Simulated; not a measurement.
# HgS, mode at q = (0, 0, -0.5) of 129.5i cm⁻¹, pattern of space group no. 15: energy from the parent against largest atomic shift, fitted and tested on a withheld row

System: HgS, mode at q = (0, 0, -0.5) of 129.5i cm⁻¹, pattern of space group no. 15, 2 Hg and 2 S in the cell. Cell as run: a = 3.855, b = 3.855, c = 6.678 Å, angles 90.0, 73.2, 60.0°, 4 atoms. From the study “What HgS (Fm-3m) distorts into”.

Method: DFT PBEsol, scalar-relativistic, plane waves, PAW; PAW set soft_1. Settings shared by all rows: cutoff 420 eV. Each path keeps the symmetry of its pattern, so a lower phase may lie along a pattern not tried. Spin-orbit coupling is left out, which can matter for the heavy elements here.

Results; the value marked ? is withheld:

| largest atomic shift (Å) | energy from the parent (meV/atom) |
| --- | --- |
| 0 | 0.00 |
| 0.04 | -0.73 |
| 0.08 | ? |
| 0.14 | -8.52 |
| 0.22 | -16.81 |
| 0.32 | -20.78 |
| 0.45 | -4.45 |
| 0.6 | 56.48 |

What energy from the parent should the row at largest atomic shift = 0.08 Å hold? Fit a suitable law to the other rows.

**Law.** Measured from the parent, where it is zero, the energy is expanded in even powers of the amplitude, as for a mode whose two signs are alike. In symbols, E = c2 u² + c4 u⁴ + c6 u⁶, with energy from the parent in meV/atom.

**Fit.** Least squares on 6 rows gives c2 = -463.952, c4 = 2784.04 and c6 = -2943.53.

| largest atomic shift (Å) | computed | fit | computed − fit |
| --- | --- | --- | --- |
| 0.04 | -0.73 | -0.735 | 0.005 |
| 0.14 | -8.52 | -8.046 | -0.474 |
| 0.22 | -16.81 | -16.267 | -0.543 |
| 0.32 | -20.78 | -21.477 | 0.697 |
| 0.45 | -4.45 | -4.230 | -0.220 |
| 0.6 | 56.48 | 56.456 | 0.024 |

The quadratic term is negative, so the parent is unstable along this mode; the fit's minimum lies at u = 0.314 Å, 21.5 meV/atom down.

**Prediction.** At largest atomic shift = 0.08 Å the law predicts -2.856 meV/atom. The computed value is -2.92 meV/atom, 0.064 below the prediction. The row lies between fitted rows, so this is an interpolation. The miss is smaller than the rms residual of the fit, 0.419.

Wall times in the study that this comes from, which may hold more runs than are used here (PBEsol, HgS, cutoff 420 eV), all on 4 threads of Arm Neoverse V1, shared host:

| run | atoms | k-mesh | q-mesh | runs | wall time |
| --- | --- | --- | --- | --- | --- |
| SCF | 2 | 6×6×6 | – | 1 | 1 s |
| cell relaxation | 2 | 14×14×14 | – | 1 | 6.5 s |
| cell relaxation | 2 | 16×16×16 | – | 1 | 5.9 s |
| DFPT phonons | 2 | 16×16×16 | – | 1 | 18 s |
| DFPT phonons | 2 | 16×16×16 | 4×4×4 | 3 | 9.8 to 10 min each |
| SCF | 2 | 16×16×16 | – | 2 | 1.8 to 2 s each |
| SCF | 4 | 15×15×15 | – | 8 | 10 to 30 s each |

[Hosts, paths, dates, database ids (printed as entryN), source tags and the programs' standing remarks are cut or masked in the printed files.]
